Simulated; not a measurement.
Consider Sn2SeS (model structure).

The cell holds 4 atoms: 2 Sn, 1 Se and 1 S. Its edges and angles: a = 4.413 Å, b = 4.182 Å, c = 29.813 Å, α = 90.0°, β = 90.0°, γ = 90.0°. The S of the upper face replaced by Se in a single layer of SnS. Vacuum lies along c.

```xyz
4
Lattice="4.4133 0.0000 0.0000 0.0000 4.1819 0.0000 0.0000 0.0000 29.8127" Properties=species:S:1:pos:R:3
Sn    0.1320    0.0000   10.8325
Sn    2.1761    2.0909    8.0348
Se    2.5778    2.0909   10.7296
S     0.4021    0.0000    8.2540
```

Computed with an electronic-structure code: DFT, PBE, plane-wave PAW, default files, with spin-orbit coupling, independent-particle optical response without local fields. Run with response mesh 12×12×1, line width 0.1 eV, cutoff 420 eV, fixed occupations, spin orbit on, geometry relaxed. Values taken over the cell's volume include its vacuum. Excitons and phonon-assisted transitions are missing, and so are local fields; PBE gaps are as a rule too small, which pulls the onset down and the polarisability up.

Q: Give the Im polarisability per area against photon energy at this level of theory.

Light drives vertical transitions, so the absorption sets in only above the least direct gap, 1.20 eV, apart from the broadening. The Im polarisability per area (E ∥ x) has its highest peak at 2.2 eV. It passes 3 % of its top at 1.15 eV.

The Im polarisability per area by photon energy; read off at these points:

| photon energy (eV) | E ∥ x (Å) | E ∥ y (Å) |
| --- | --- | --- |
| 0.750 | 0 | 0 |
| 1.000 | 0.0200 | 0.00250 |
| 1.250 | 3.91 | 1.03 |
| 1.500 | 4.04 | 6.62 |
| 1.750 | 3.14 | 5.75 |
| 2.000 | 10.5 | 8.72 |
| 2.200 | 24.1 | 21.4 |
| 2.250 | 22.2 | 20.3 |
| 2.500 | 11.3 | 12.1 |
| 2.750 | 9.21 | 11.2 |
| 2.950 | 11.7 | 11.2 |
| 3.000 | 11.4 | 10.6 |
| 3.250 | 6.75 | 6.53 |
| 3.500 | 8.48 | 8.61 |
| 3.750 | 5.88 | 6.61 |
| 4.000 | 4.97 | 5.27 |
| 4.250 | 4.30 | 4.46 |
| 4.500 | 3.65 | 3.62 |
| 4.750 | 2.95 | 3.22 |
| 5.000 | 2.77 | 3.08 |
| 5.250 | 2.43 | 2.67 |
| 5.500 | 2.03 | 2.25 |
| 5.750 | 1.88 | 2.17 |
| 6.000 | 1.93 | 2.54 |
| 6.250 | 2.10 | 2.21 |
| 6.500 | 1.90 | 2.27 |
| 6.750 | 1.86 | 2.02 |
| 7.000 | 1.78 | 1.60 |
| 7.250 | 1.52 | 1.36 |
| 7.500 | 1.58 | 1.43 |
| 7.750 | 1.30 | 1.46 |
| 8.000 | 2.07 | 1.98 |
| 8.250 | 1.57 | 1.51 |
| 8.500 | 1.52 | 1.47 |
| 8.750 | 1.53 | 1.51 |
| 9.000 | 1.30 | 1.09 |
| 9.250 | 1.10 | 0.997 |
| 9.500 | 1.03 | 0.863 |
| 9.750 | 0.844 | 0.731 |
| 10.000 | 0.819 | 0.630 |

Cost of the run (SCF and optical response, PBE, spin-orbit, Sn2SeS, 4 atoms, k-mesh 6×7×1, cutoff 420 eV, dense mesh 12×12×1): 23 min of wall time on 4 threads of Intel Xeon Platinum 8488C (Sapphire Rapids), shared host.

[Logs are printed without paths, hosts, clocks, repeated set-up lines and the standing remarks that a program may print on its own settings, such as how far it seeks lower states.]

[Hosts, paths, dates, database ids (printed as entryN), source tags and the programs' standing remarks are cut or masked in the printed files.]
